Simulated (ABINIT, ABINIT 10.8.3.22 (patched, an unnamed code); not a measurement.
# Ca2H6Os (Fm-3m): bands and cutoff in G0W0 with ABINIT

Aim: raise bands and screening cutoff together for Ca2H6Os (Fm-3m) and follow gap and time.

Main program and level: ABINIT 10.8.3.22 (patched build); PBEsol and many-body steps on it, plane waves.

### 1. Set-up

The structure is cubic, space group Fm-3m (No. 225). Conventional cell: a = 7.230 Å, b = 7.230 Å, c = 7.230 Å, α = 90.00°, β = 90.00°, γ = 90.00°. Nearest to Ca lie 12 H at 2.56 Å. Nearest to H lie 1 Os at 1.71 Å and 4 H at 2.42 Å and 4 Ca at 2.56 Å. Os has 6 H at 1.71 Å nearest. Farther neighbours are not listed.

The cell and positions are those that the Materials Project relaxed with its own functionals (PBE, PBE+U or r2SCAN), kept fixed. Spin-orbit coupling is left out unless a step names it.

### 2. Empty states on the mesh, 2×2×2 mesh, 190 bands

This step: ABINIT 10.8.3.22 (patched build); DFT, PBEsol, plane waves, norm-conserving pseudopotentials.

The sums over transitions need many empty states on a uniform mesh; this step solves for them.

File run.abi:

```
acell 3*1.0 Angstrom
rprim 
  -0.000000000000 3.614821300000 3.614821300000
  3.614821300000 -0.000000000000 3.614821300000
  3.614821300000 3.614821300000 -0.000000000000
ntypat 3
znucl 20 1 76
natom 9
typat 1 1 2 2 2 2 2 2 3
xred 
  0.250000000000 0.250000000000 0.250000000000
  0.750000000000 0.750000000000 0.750000000000
  0.762819760000 0.237180240000 0.237180240000
  0.237180240000 0.762819760000 0.762819760000
  0.237180240000 0.762819760000 0.237180240000
  0.762819760000 0.237180240000 0.762819760000
  0.237180240000 0.237180240000 0.762819760000
  0.762819760000 0.762819760000 0.237180240000
  0.000000000000 0.000000000000 0.000000000000
pp_dirpath "pseudos"
pseudos "Ca.upf, H.upf, Os.upf"
ecut 33
ngkpt 2 2 2
nshiftk 1
shiftk 0 0 0
kptopt 1
chksymbreak 0
iscf -2
irdden 1
istwfk *1
nband 190
nbdbuf 16
tolwfr 1e-09
nstep 60
prtvol 0
indata_prefix "in"
outdata_prefix "out"
tmpdata_prefix "tmp"
```

The run is started by

```
$ abinit run.abi > log
```

Numbers of over 12 decimals in the logs are rounded to 6 here.

The program printed:

```text
.Version 10.8.3.22 of ABINIT. v10.8.2 released Aug 2026.

 Symmetries : space group Fm -3 m (#225); Bravais cF (face-center cubic)
[... echo of the input left out ...]
== DATASET  1 ==================================================================
-   mpi_nproc: 1, omp_nthreads: -1 (-1 if OMP is not activated)

--- !DatasetInfo
iteration_state: {dtset: 1, }
dimensions: {natom: 9, nkpt: 3, mband: 190, nsppol: 1, nspinor: 1, nspden: 1, mpw: 5817, }
cutoff_energies: {ecut:  33.0, pawecutdg:  -1.0, }
[...]
2.69139    2.69139    2.69139    2.72850    2.72850    2.72850    2.73674    2.73674
   2.73674    2.89049    2.89049    2.89050    2.90652    2.90653    2.90653    2.94158
   2.94176    2.94229    2.96615    2.96661    2.97020    2.97800
 prteigrs : prtvol=0 or 1, do not print more k-points.

== END DATASET(S) ==============================================================
================================================================================

 -outvars: echo values of variables after computation  --------
            nband         190
             nkpt           3
          spgroup         225
 [... the other variables as echoed above ...]

 Calculation completed.
```

It took 2 min on 1 MPI rank of Arm Neoverse V2, shared host; peak memory 0.13 GiB.

Numbers from this step:

| Quantity | Value |
| --- | --- |
| gap | 2.604 eV |
| k of the valence top | 0.5, 0.5, 0 |
| k of the conduction bottom | 0.5, 0.5, 0 |
| least direct gap | 2.604 eV |
| k points computed | 3 |
| lowest point of the top converged band, above the valence top | 69.6299 eV |

On this mesh the gap is 2.604 eV.

The density comes from a self-consistent run that is not shown.

### 3. Screening, 2×2×2 mesh, 40 bands, screening to 62.6 eV

The RPA dielectric matrix is built and inverted for each q.

This step: RPA screening on PBEsol, plane waves, norm-conserving pseudopotentials.

Changes to run.abi since step 2:

```diff
@@ -27,10 +27,11 @@
 chksymbreak 0
-iscf -2
-irdden 1
 istwfk *1
-nband 190
-nbdbuf 16
-tolwfr 1e-09
-nstep 60
-prtvol 0
+occopt 1
+irdwfk 1
+optdriver 3
+nband 40
+ecuteps 2.3
+inclvkb 2
+awtr 1
+symchi 1
 indata_prefix "in"
```

The run is started by

```
$ abinit run.abi > log
```

The program printed:

```text
.Version 10.8.3.22 of ABINIT. v10.8.2 released Aug 2026.

 Symmetries : space group Fm -3 m (#225); Bravais cF (face-center cubic)
[... echo of the input left out ...]
== DATASET  1 ==================================================================
-   mpi_nproc: 1, omp_nthreads: -1 (-1 if OMP is not activated)

--- !DatasetInfo
iteration_state: {dtset: 1, }
dimensions: {natom: 9, nkpt: 3, mband: 40, nsppol: 1, nspinor: 1, nspden: 1, mpw: 5817, }
cutoff_energies: {ecut:  33.0, pawecutdg:  -1.0, }
electrons: {nelect:   4.20000000E+01, charge:   0.00000000E+00, occopt:   1.00000000E+00, tsmear:   1.00000000E-02, }

 SCREENING: Calculation of the susceptibility and dielectric matrices

 Based on a program developped by R.W. Godby, V. Olevano, G. Onida, and L. Reining.
 Incorporated in ABINIT by V. Olevano, G.-M. Rignanese, and M. Torrent.
.Using double precision arithmetic ; gwpc =  8

[... cell and pseudopotentials left out ...]
--------------------------------------------------------------------------------

 ==== K-mesh for the wavefunctions ====
 Number of points in the irreducible wedge :     3
[... list of points left out ...]
 Together with 48 symmetry operations and time-reversal symmetry
 yields     8 points in the full Brillouin Zone.

 ==== Q-mesh for the screening function ====
 Number of points in the irreducible wedge :     3
[... list of points left out ...]
 Together with 48 symmetry operations and time-reversal symmetry
 yields     8 points in the full Brillouin Zone.

 setmesh: FFT mesh size selected  =    32x   32x   32
          total number of points  =        32768

 vcoul_init : cutoff-mode = AUXILIARY_FUNCTION
 q-points for optical limit:   1
     1)      0.000010    0.000020    0.000030

- screening: taking advantage of time-reversal symmetry
- Maximum band index for partially occupied states nbvw = 21
- Remaining bands to be divided among processors   nbcw = 19
- Number of bands treated by each node ~19

 Number of electrons calculated from density =   42.0000; Expected =   42.0000
 average of density, n =  0.065881
 r_s =    1.5360
 omega_plasma =   24.7592 [eV]

 calculating chi0 at frequencies [eV] :
  1    0.000000E+00    0.000000E+00
  2    0.000000E+00    2.475921E+01

--------------------------------------------------------------------------------
  q-point number  1        q = ( 0.000000, 0.000000, 0.000000) [r.l.u.]
--------------------------------------------------------------------------------
[... chi0 elements left out ...]
 For q-point:  0.000010 0.000020 0.000030
  dielectric constant =   4.6848
  dielectric constant without local fields =   5.4915

  Average fulfillment of the sum rule on Im[epsilon] for q-point    1 :     26.27  [%]
[... wings left out ...]
  q-point number  2        q = ( 0.500000, 0.000000, 0.000000) [r.l.u.]
--------------------------------------------------------------------------------
[... chi0 elements left out ...]
  Average fulfillment of the sum rule on Im[epsilon] for q-point    2 :     38.27  [%]

 [... 1 further q-points ...]
```

The job ended after 9 s (1 MPI rank; peak memory 0.28 GiB).

This step gave:

* ε∞ with local fields, on this mesh, along the program's q direction: 4.685
* the same without local fields: 5.492
* plasma frequency: 24.76 eV
* plane waves in the screening matrix: 113

Local fields lower ε∞ by 15 %. On a Γ-centred mesh this coarse the value itself is usually too large, while a short band sum pulls it down.

### 4. 40 bands, 62.6 eV

The self-energy is evaluated for the states that the input lists, and the levels follow from it, in one-shot runs by the linearised quasiparticle equation.

This step: G0W0 on PBEsol, plane waves, norm-conserving pseudopotentials.

Changes to run.abi since step 3:

```diff
@@ -30,8 +30,17 @@
 irdwfk 1
-optdriver 3
+optdriver 4
 nband 40
+gwcalctyp 0
+ecutsigx 33
+symsigma 1
+nkptgw 2
+kptgw 
+  0.5000000000 0.5000000000 0.0000000000
+  0.0000000000 0.0000000000 0.0000000000
+bdgw 
+  20 23
+  19 23
 ecuteps 2.3
-inclvkb 2
-awtr 1
-symchi 1
+irdscr 1
+ppmodel 1
 indata_prefix "in"
```

The run is started by

```
$ abinit run.abi > log
```

The program printed:

```text
.Version 10.8.3.22 of ABINIT. v10.8.2 released Aug 2026.

 Symmetries : space group Fm -3 m (#225); Bravais cF (face-center cubic)
[... echo of the input left out ...]
== DATASET  1 ==================================================================
-   mpi_nproc: 1, omp_nthreads: -1 (-1 if OMP is not activated)

--- !DatasetInfo
iteration_state: {dtset: 1, }
dimensions: {natom: 9, nkpt: 3, mband: 40, nsppol: 1, nspinor: 1, nspden: 1, mpw: 5817, }
cutoff_energies: {ecut:  33.0, pawecutdg:  -1.0, }
electrons: {nelect:   4.20000000E+01, charge:   0.00000000E+00, occopt:   1.00000000E+00, tsmear:   1.00000000E-02, }

 SIGMA: Calculation of the GW corrections

 Based on a program developped by R.W. Godby, V. Olevano, G. Onida, and L. Reining.
 Incorporated in ABINIT by V. Olevano, G.-M. Rignanese, and M. Torrent.
.Using double precision arithmetic ; gwpc =  8

[... cell and pseudopotentials left out ...]
--------------------------------------------------------------------------------

 ==== K-mesh for the wavefunctions ====
 Number of points in the irreducible wedge :     3
[... list of points left out ...]
 Together with 48 symmetry operations and time-reversal symmetry
 yields     8 points in the full Brillouin Zone.

 ==== Q-mesh for screening function ====
 Number of points in the irreducible wedge :     3
[... list of points left out ...]
 Together with 48 symmetry operations and time-reversal symmetry
 yields     8 points in the full Brillouin Zone.

 vcoul_init : cutoff-mode = AUXILIARY_FUNCTION
 q-points for optical limit:   1
     1)      0.000010    0.000020    0.000030
 setmesh: FFT mesh size selected  =    50x   50x   50
          total number of points  =       125000

 Number of electrons calculated from density =   42.0000; Expected =   42.0000
 average of density, n =  0.065881
 r_s =    1.5360
 omega_plasma =   24.7592 [eV]

 === KS Band Gaps ===
  >>>> For spin  1
   Minimum direct gap =   2.6043 [eV], located at k-point      :   0.5000  0.5000  0.0000
   Fundamental gap    =   2.6043 [eV], Top of valence bands at :   0.5000  0.5000  0.0000
                                       Bottom of conduction at :   0.5000  0.5000  0.0000
 SIGMA fundamental parameters:
 PLASMON POLE MODEL  1
 number of plane-waves for SigmaX                 5817
 number of plane-waves for SigmaC and W            113
 number of plane-waves for wavefunctions          5817
 number of bands                                    40
 number of independent spin polarizations            1
 number of spinorial components                      1
 number of k-points in IBZ                           3
 number of q-points in IBZ                           3
 number of symmetry operations                      48
 number of k-points in BZ                            8
 number of q-points in BZ                            8
 number of frequencies for dSigma/dE                 9
 frequency step for dSigma/dE [eV]                0.25
 number of omega for Sigma on real axis              0
 max omega for Sigma on real axis  [eV]           0.00
 zcut for avoiding poles [eV]                     0.10

 EPSILON^-1 parameters (SCR file):
 dimension of the eps^-1 matrix on file            113
 dimension of the eps^-1 matrix used               113
 number of plane-waves for wavefunctions          5817
 number of bands                                    40
 number of q-points in IBZ                           3
 number of frequencies                               2
 number of real frequencies                          1
 number of imag frequencies                          1

 matrix elements of self-energy operator (all in [eV])

 Perturbative Calculation

--- !SelfEnergy_ee
iteration_state: {dtset: 1, }
kpoint     : [   0.500,    0.500,    0.000, ]
spin       : 1
KS_gap     :    2.604
QP_gap     :    3.821
Delta_QP_KS:    1.217
data: !SigmaeeData |
     Band     E0 <VxcDFT>   SigX SigC(E0)      Z dSigC/dE  Sig(E)    E-E0       E
       20   4.616 -17.054 -19.640   3.764   0.796  -0.256 -16.117   0.937   5.554
       21   4.616 -17.054 -19.640   3.764   0.796  -0.256 -16.117   0.937   5.554
       22   7.221 -13.746  -8.661  -2.497   0.832  -0.202 -11.592   2.154   9.375
       23   8.171 -12.329  -6.155  -3.015   0.836  -0.196  -9.686   2.642  10.813

--- !SelfEnergy_ee
iteration_state: {dtset: 1, }
kpoint     : [   0.000,    0.000,    0.000, ]
spin       : 1
KS_gap     :    4.543
QP_gap     :    6.582
Delta_QP_KS:    2.039
data: !SigmaeeData |
     Band     E0 <VxcDFT>   SigX SigC(E0)      Z dSigC/dE  Sig(E)    E-E0       E
       19   4.447 -16.649 -19.388   3.767   0.796  -0.256 -15.831   0.819   5.265
       20   4.447 -16.649 -19.388   3.767   0.796  -0.256 -15.831   0.819   5.265
       21   4.447 -16.649 -19.388   3.767   0.796  -0.256 -15.831   0.819   5.265
       22   8.990 -14.735  -8.063  -3.198   0.822  -0.216 -11.878   2.857  11.847
       23   8.990 -14.735  -8.063  -3.198   0.822  -0.216 -11.878   2.857  11.847

== END DATASET(S) ==============================================================
================================================================================

 -outvars: echo values of variables after computation  --------
           etotal      0.0000000000E+00
            nband          40
             nkpt           3
          spgroup         225
 [... the other variables as echoed above ...]

 Calculation completed.
```

It took 4.5 s on 1 MPI rank; peak memory 0.27 GiB.

Numbers from this step:

* G0W0 gap on the points computed: 3.821 eV
* starting gap on the mesh: 2.604 eV
* k of the valence top: 0.5, 0.5, 0
* k of the conduction bottom: 0.5, 0.5, 0
* Z at the valence top: 0.796
* Z at the conduction bottom: 0.832
* least direct G0W0 gap on the computed points: 3.821 eV

The gap on the mesh goes from 2.60 eV to 3.82 eV, a correction of +1.22 eV.

### 5. Screening, 2×2×2 mesh, 83 bands, screening to 114.3 eV

This step: RPA screening on PBEsol, plane waves, norm-conserving pseudopotentials.

Changes to run.abi since step 4:

```diff
@@ -30,17 +30,8 @@
 irdwfk 1
-optdriver 4
-nband 40
-gwcalctyp 0
-ecutsigx 33
-symsigma 1
-nkptgw 2
-kptgw 
-  0.5000000000 0.5000000000 0.0000000000
-  0.0000000000 0.0000000000 0.0000000000
-bdgw 
-  20 23
-  19 23
-ecuteps 2.3
-irdscr 1
-ppmodel 1
+optdriver 3
+nband 83
+ecuteps 4.2
+inclvkb 2
+awtr 1
+symchi 1
 indata_prefix "in"
```

The run is started by

```
$ abinit run.abi > log
```

The program printed:

```text
.Version 10.8.3.22 of ABINIT. v10.8.2 released Aug 2026.

 Symmetries : space group Fm -3 m (#225); Bravais cF (face-center cubic)
[... echo of the input left out ...]
== DATASET  1 ==================================================================
-   mpi_nproc: 1, omp_nthreads: -1 (-1 if OMP is not activated)

--- !DatasetInfo
iteration_state: {dtset: 1, }
dimensions: {natom: 9, nkpt: 3, mband: 83, nsppol: 1, nspinor: 1, nspden: 1, mpw: 5817, }
cutoff_energies: {ecut:  33.0, pawecutdg:  -1.0, }
electrons: {nelect:   4.20000000E+01, charge:   0.00000000E+00, occopt:   1.00000000E+00, tsmear:   1.00000000E-02, }

 SCREENING: Calculation of the susceptibility and dielectric matrices

 Based on a program developped by R.W. Godby, V. Olevano, G. Onida, and L. Reining.
 Incorporated in ABINIT by V. Olevano, G.-M. Rignanese, and M. Torrent.
.Using double precision arithmetic ; gwpc =  8

[... cell and pseudopotentials left out ...]
--------------------------------------------------------------------------------

 ==== K-mesh for the wavefunctions ====
 Number of points in the irreducible wedge :     3
[... list of points left out ...]
 Together with 48 symmetry operations and time-reversal symmetry
 yields     8 points in the full Brillouin Zone.

 ==== Q-mesh for the screening function ====
 Number of points in the irreducible wedge :     3
[... list of points left out ...]
 Together with 48 symmetry operations and time-reversal symmetry
 yields     8 points in the full Brillouin Zone.

 setmesh: FFT mesh size selected  =    36x   36x   36
          total number of points  =        46656

 vcoul_init : cutoff-mode = AUXILIARY_FUNCTION
 q-points for optical limit:   1
     1)      0.000010    0.000020    0.000030

- screening: taking advantage of time-reversal symmetry
- Maximum band index for partially occupied states nbvw = 21
- Remaining bands to be divided among processors   nbcw = 62
- Number of bands treated by each node ~62

 Number of electrons calculated from density =   42.0000; Expected =   42.0000
 average of density, n =  0.065881
 r_s =    1.5360
 omega_plasma =   24.7592 [eV]

 calculating chi0 at frequencies [eV] :
  1    0.000000E+00    0.000000E+00
  2    0.000000E+00    2.475921E+01

--------------------------------------------------------------------------------
  q-point number  1        q = ( 0.000000, 0.000000, 0.000000) [r.l.u.]
--------------------------------------------------------------------------------
[... chi0 elements left out ...]
 For q-point:  0.000010 0.000020 0.000030
  dielectric constant =   4.7287
  dielectric constant without local fields =   5.7233

  Average fulfillment of the sum rule on Im[epsilon] for q-point    1 :     53.43  [%]
[... wings left out ...]
  q-point number  2        q = ( 0.500000, 0.000000, 0.000000) [r.l.u.]
--------------------------------------------------------------------------------
[... chi0 elements left out ...]
  Average fulfillment of the sum rule on Im[epsilon] for q-point    2 :     61.84  [%]

 [... 1 further q-points ...]
```

Elapsed: 27 s, on 1 MPI rank; peak memory 0.39 GiB.

Numbers from this step:

- ε∞ with local fields, on this mesh, along the program's q direction: 4.729
- the same without local fields: 5.723
- plasma frequency: 24.76 eV
- plane waves in the screening matrix: 259

(Part 1 of 2 ends here.)

[Paths, hosts, dates, memory and timing lines, banners, echoed tables and standing remarks are left out of the program output.]

[Logs are printed without paths, hosts, clocks, repeated set-up lines and the standing remarks that a program may print on its own settings, such as how far it seeks lower states.]

[Runs of the session that timed out or met a known fault of the program may be left out.]

[Hosts, paths, dates, database ids (printed as entryN), source tags and the programs' standing remarks are cut or masked in the printed files.]

[G0W0 gaps are taken among the corrected bands and points alone; a level outside them can change the order at an edge.]

[Where the unnamed code stands beside ABINIT at settings called matched, ABINIT's density can come from a denser mesh and the files from another edition; pairs whose starting gaps differed by over 0.03 eV were left out, so agreement reads better than it is.]
